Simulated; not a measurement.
**SiSeS (model structure): what the settings do to the optical spectrum**

Settings are changed, step by step, from a base run on SiSeS (model structure). The structure is a model built here, which may or may not match a known phase.

Calculated with an electronic-structure code; DFT, PBE, plane-wave PAW, default files, scalar-relativistic, independent-particle optical response without local fields.

This is a report of a sequence of runs, with most program output left out.

**1. Starting point**

The cell holds 3 atoms: 1 Se, 1 S and 1 Si. Cell: a = 3.500 Å, b = 3.500 Å, c = 29.450 Å, α = 90.0°, β = 90.0°, γ = 120.0°. All Sn replaced by Si in a single layer of SnSeS. Vacuum lies along c. The height across the vacuum is the one that the program set for its solve, not the one typed.

**2. Relaxation**

Spectra hang on bond lengths, so the cell is first brought to its minimum.

This step: DFT, PBE, plane-wave PAW, default files, scalar-relativistic, relaxation.

Input file input.yaml:

```yaml
crystal:
  lattice:
    - [3.49988098, 0.0, 0.0]
    - [-1.7499405, 3.03098584, 0.0]
    - [0.0, 0.0, 19.0352208]
  atoms:
    - { symbol: Se, position: [0.0, 0.0, 0.57420692] }
    - { symbol: S, position: [0.66666667, 0.33333333, 0.42579308] }
    - { symbol: Si, position: [0.33333333, 0.66666667, 0.49643117] }
  periodic: [true, true, false]
kpoints:
  mp_grid: { grid: [9, 9, 1] }
scf:
  occupations: { method: fermi_dirac, width: 0.05 }
hamiltonian:
  xc: pbe
  pseudopotentials: { kind: paw }
output:
  forces: true
  stress: true
relax:
  f_tol: 0.02
  max_steps: 50
  cell: {}
```

Started as:

```
dft run input.yaml --threads 4 --pin off --max-ram 8192MiB --backend cpu --events-out ev --progress --plain --runs-dir out
```

The job ended after 17 s (4 threads of Intel Xeon Platinum 8259CL at 2.50GHz (Skylake/Cascade Lake), shared host; peak memory 0.62 GiB).

With the open boundary the program solves in a cell lengthened to 29.5 Å along the normal; volumes below are of that cell.

The steps of the relaxation:

| step | energy less that of the first step (eV) | largest force component (eV/Å) | volume (Å³) |
| --- | --- | --- | --- |
| 1 | 0.0000 | 0.7089 | 312.41 |
| 2 | -0.0776 | 0.2537 | 303.28 |
| 3 | -0.0887 | 0.0702 | 292.70 |
| 4 | -0.0911 | 0.1168 | 296.05 |
| 5 | -0.0914 | 0.0021 | 295.97 |
| 6* | -0.0912 | 0.0018 | 295.97 |

Relaxation steps marked * repeat the geometry before them on a plane-wave basis chosen anew for their cell, so energy and pressure can jump there.

Forces are held to the 6 operations that the run works with; a distortion that breaks them can't arise in this run.

| cell as run | before | after | change |
| --- | --- | --- | --- |
| a (Å) | 3.500 | 3.407 | -2.7 % |
| b (Å) | 3.500 | 3.407 | -2.7 % |

The atoms that moved most (Å, along periodic axes as changes of fractional coordinates times the final cell, across vacuum about the mean position):

| atom | dx | dy | dz | length |
| --- | --- | --- | --- | --- |
| S2 | 0.000 | 0.000 | 0.036 | 0.036 |
| Se1 | 0.000 | 0.000 | -0.030 | 0.030 |
| Si3 | 0.000 | 0.000 | -0.006 | 0.006 |

The relaxed structure:

```cif
data_structure
_symmetry_space_group_name_H-M 'P 1'
_symmetry_Int_Tables_number 1
_cell_length_a 3.4066
_cell_length_b 3.4066
_cell_length_c 29.4502
_cell_angle_alpha 90.000
_cell_angle_beta 90.000
_cell_angle_gamma 120.000
_cell_volume 295.97
loop_
_atom_site_label
_atom_site_type_symbol
_atom_site_fract_x
_atom_site_fract_y
_atom_site_fract_z
_atom_site_occupancy
Se1 Se 0.00000 0.00000 0.37011 1
S2 S 0.66667 0.33333 0.27644 1
Si3 Si 0.33333 0.66667 0.32068 1
```

The relaxation ends with a largest force component of 0.0018 eV/Å.

**3. Spectrum**

The spectrum is a sum over vertical transitions between filled and empty bands at the fixed density, so many empty bands are needed.

This step: DFT, PBE, plane-wave PAW, default files, scalar-relativistic, independent-particle optical response without local fields.

Input file input.yaml:

```yaml
crystal:
  lattice:
    - [3.4065687497, 5.6e-09, 0.0]
    - [-1.7032843797, 2.9501750741, 0.0]
    - [0.0, 0.0, 29.4501804284]
  atoms:
    - { symbol: Se, position: [0.0, 0.0, 0.3701054386] }
    - { symbol: S, position: [0.6666666667, 0.3333333333, 0.2764358122] }
    - { symbol: Si, position: [0.3333333333, 0.6666666667, 0.3206819484] }
  periodic: [true, true, false]
kpoints:
  mp_grid: { grid: [9, 9, 1] }
scf:
  occupations: { method: fixed }
hamiltonian:
  xc: pbe
  pseudopotentials: { kind: paw }
output:
  optics:
    e_range: [0, 15]
    de: 0.05
    sigma: 0.1
    nscf_kmesh: { grid: [18, 18, 1] }
    bands: { spectra_wanted_up_to: 15 }
```

Elapsed: 45 s, on 4 threads; peak memory 1.4 GiB.

Numbers from this step:

| Property | Result |
| --- | --- |
| static polarisability along x | 4.393 Å |
| onset (0.5 % absorbance, or the direct gap if higher) | 1.420 eV |
| strongest absorbance peak | 5.161 eV |
| peak absorbance | 25.53 % |
| least direct gap on the mesh | 1.410 eV |
| bands summed | 64 |
| spectra valid up to | 21.47 eV |
| program's estimate of the k-sum error in Im epsilon | 0.04 % |
| electrons in the f-sum | 14.57 |

The absorbance of the free sheet, E ∥ x or y has structure finer than the step of the table below, so its rows give means over 0.5 eV, whole bins alone (the curve runs from 0 to 15 eV). Peaks (eV: height): 4.55: 22.8, 5.15: 25.5, 5.80: 24.2.

Table of absorbance of the free sheet, E ∥ x or y by photon energy; means over each step:

| photon energy (eV) | absorbance of the free sheet, E ∥ x or y (%) |
| --- | --- |
| 1.0 | 6.0e-4 |
| 1.5 | 0.630 |
| 2.0 | 1.27 |
| 2.5 | 1.94 |
| 3.0 | 2.65 |
| 3.5 | 3.88 |
| 4.0 | 13.7 |
| 4.5 | 20.2 |
| 5.0 | 20.0 |
| 5.5 | 19.6 |
| 6.0 | 21.8 |
| 6.5 | 18.8 |
| 7.0 | 16.7 |
| 7.5 | 13.7 |
| 8.0 | 13.0 |
| 8.5 | 10.6 |
| 9.0 | 8.35 |
| 9.5 | 7.96 |
| 10.0 | 5.89 |
| 10.5 | 4.47 |
| 11.0 | 4.52 |
| 11.5 | 3.98 |
| 12.0 | 4.45 |
| 12.5 | 4.56 |
| 13.0 | 3.96 |
| 13.5 | 3.57 |
| 14.0 | 3.75 |
| 14.5 | 3.44 |

**4. Line width, 0.2 eV**

Only the lines' width or shape changes, not the transitions.

input.yaml, as its differences from that of step 3:

```diff
@@ -21,3 +21,3 @@
     de: 0.05
-    sigma: 0.1
+    sigma: 0.2
     nscf_kmesh: { grid: [18, 18, 1] }
```

Wall time 47 s (4 threads); peak memory 1.4 GiB.

This step gave:

- static polarisability along x: 4.397 Å
- onset (0.5 % absorbance, or the direct gap if higher): 1.435 eV
- strongest absorbance peak: 5.815 eV
- peak absorbance: 22.93 %
- bands summed: 65
- spectra valid up to: 21.41 eV
- program's estimate of the k-sum error in Im epsilon: 0.07 %
- electrons in the f-sum: 14.59

The absorbance of the free sheet has structure finer than the step of the table below, so its rows give means over 0.5 eV, whole bins alone (the curve runs from 0 to 15 eV). Peaks (eV: height): base run 4.55: 22.8, 5.15: 25.5, 5.80: 24.2; line width, 0.2 eV 4.50: 20.9, 5.15: 22.2, 5.80: 22.9.

The runs together. Absorbance of the free sheet against photon energy; means over each step:

| photon energy (eV) | base run (%) | line width, 0.2 eV (%) |
| --- | --- | --- |
| 0.5 | 0 | 0 |
| 1.0 | 6.0e-4 | 0.0142 |
| 1.5 | 0.630 | 0.605 |
| 2.0 | 1.27 | 1.27 |
| 2.5 | 1.94 | 1.95 |
| 3.0 | 2.65 | 2.73 |
| 3.5 | 3.88 | 4.14 |
| 4.0 | 13.7 | 13.5 |
| 4.5 | 20.2 | 20.0 |
| 5.0 | 20.0 | 19.9 |
| 5.5 | 19.6 | 20.3 |
| 6.0 | 21.8 | 21.7 |
| 6.5 | 18.8 | 18.8 |
| 7.0 | 16.7 | 16.6 |
| 7.5 | 13.7 | 13.9 |
| 8.0 | 13.0 | 13.0 |
| 8.5 | 10.6 | 10.6 |
| 9.0 | 8.35 | 8.41 |
| 9.5 | 7.96 | 7.91 |
| 10.0 | 5.89 | 5.94 |
| 10.5 | 4.47 | 4.52 |
| 11.0 | 4.52 | 4.48 |
| 11.5 | 3.98 | 4.06 |
| 12.0 | 4.45 | 4.42 |
| 12.5 | 4.56 | 4.53 |
| 13.0 | 3.96 | 3.98 |
| 13.5 | 3.57 | 3.61 |
| 14.0 | 3.75 | 3.72 |
| 14.5 | 3.44 | 3.41 |

The static polarisability hardly moves (4.393 to 4.397 Å), the least direct gap stays at 1.41 eV, the onset goes from 1.42 to 1.44 eV and the strongest peak, at 5.16 eV before, now lies at 5.81 eV (another peak of like height takes the lead), at about the same cost.

**5. Scissors of 1.5 eV**

The gap is opened by hand; the transitions move up and the static response falls.

input.yaml, as its differences from that of step 4:

```diff
@@ -21,3 +21,4 @@
     de: 0.05
-    sigma: 0.2
+    sigma: 0.1
+    scissors: 1.5
     nscf_kmesh: { grid: [18, 18, 1] }
```

Wall time 42 s (4 threads); peak memory 1.4 GiB; 2.7 min of CPU time.

Read-outs, printed or worked out from the files:

- static polarisability along x: 3.335 Å
- onset (0.5 % absorbance, or the direct gap if higher): 2.910 eV
- strongest absorbance peak: 6.660 eV
- peak absorbance: 30.25 %
- least direct gap on the mesh: 2.910 eV
- bands summed: 55
- spectra valid up to: 20.78 eV
- program's estimate of the k-sum error in Im epsilon: 0.04 %
- electrons in the f-sum: 14.38

The absorbance of the free sheet has structure finer than the step of the table below, so its rows give means over 0.5 eV, whole bins alone (the curve runs from 0 to 15 eV). Peaks (eV: height): base run 4.55: 22.8, 5.15: 25.5, 5.80: 24.2; scissors of 1.5 eV 4.95: 7.59, 6.05: 27.9, 6.65: 30.2, 7.30: 28.3.

The runs together. The absorbance of the free sheet by photon energy; means over each step:

| photon energy (eV) | base run (%) | scissors of 1.5 eV (%) |
| --- | --- | --- |
| 1.0 | 6.0e-4 | 0 |
| 1.5 | 0.630 | 0 |
| 2.0 | 1.27 | 0 |
| 2.5 | 1.94 | 0.00133 |
| 3.0 | 2.65 | 1.22 |
| 3.5 | 3.88 | 2.19 |
| 4.0 | 13.7 | 3.05 |
| 4.5 | 20.2 | 3.91 |
| 5.0 | 20.0 | 5.43 |
| 5.5 | 19.6 | 17.4 |
| 6.0 | 21.8 | 24.9 |
| 6.5 | 18.8 | 24.3 |
| 7.0 | 16.7 | 23.5 |
| 7.5 | 13.7 | 25.6 |
| 8.0 | 13.0 | 22.0 |
| 8.5 | 10.6 | 19.4 |
| 9.0 | 8.35 | 16.0 |
| 9.5 | 7.96 | 15.0 |
| 10.0 | 5.89 | 12.2 |
| 10.5 | 4.47 | 9.58 |
| 11.0 | 4.52 | 9.09 |
| 11.5 | 3.98 | 6.70 |
| 12.0 | 4.45 | 5.07 |
| 12.5 | 4.56 | 5.10 |
| 13.0 | 3.96 | 4.48 |
| 13.5 | 3.57 | 4.97 |
| 14.0 | 3.75 | 5.08 |
| 14.5 | 3.44 | 4.39 |

The static polarisability goes from 4.39 to 3.34 Å, the least direct gap goes from 1.41 to 2.91 eV, the onset goes from 1.42 to 2.91 eV and the strongest peak goes from 5.16 to 6.66 eV, at about the same cost.

**6. The ladder**

Times are for 4 threads of Intel Xeon Platinum 8259CL at 2.50GHz (Skylake/Cascade Lake), shared host. Results by setting:

| no. | run | least direct gap on the mesh (eV) | onset (0.5 % absorbance, or the direct gap if higher) (eV) | static polarisability along x (Å) | strongest absorbance peak (eV) | time | memory (GiB) |
| --- | --- | --- | --- | --- | --- | --- | --- |
| 1 | spectrum | 1.410 | 1.420 | 4.393 | 5.161 | 45 s | 1.4 |
| 2 | line width, 0.2 eV | 1.410 | 1.435 | 4.397 | 5.815 | 47 s | 1.4 |
| 3 | scissors of 1.5 eV | 2.910 | 2.910 | 3.335 | 6.660 | 42 s | 1.4 |

**7. What came out**

```yaml
static_polarisability_along_x: 4.39 Å
onset_0p5_absorbance_or_the_direct_gap_if_higher: 1.42 eV
strongest_absorbance_peak: 5.16 eV
peak_absorbance: 25.5 %
```

What this shows: The static polarisability moves most in “scissors of 1.5 eV” (-24 %). It changes by under 1 % in “line width, 0.2 eV”. In the base run the highest peak of the absorbance is 25.5 % of normally incident light, at 5.16 eV (E ∥ x, up to 15 eV). Across the runs of step 6 the least direct gap on the mesh runs from 1.41 eV (spectrum) to 2.91 eV (scissors of 1.5 eV). Excitons and phonon-assisted transitions are missing, and so are local fields; PBE gaps are as a rule too small, which pulls the onset down and the polarisability up. In the base run ε includes the program's bounded estimate of what the bands above those summed add. In the base run the cell is 29.5 Å high, and the in-plane polarisability is (ε − 1) times that height over 4π; a run in another cell uses its own height.

[Logs are printed without paths, hosts, clocks, repeated set-up lines and the standing remarks that a program may print on its own settings, such as how far it seeks lower states.]

[Hosts, paths, dates, database ids (printed as entryN), source tags and the programs' standing remarks are cut or masked in the printed files.]
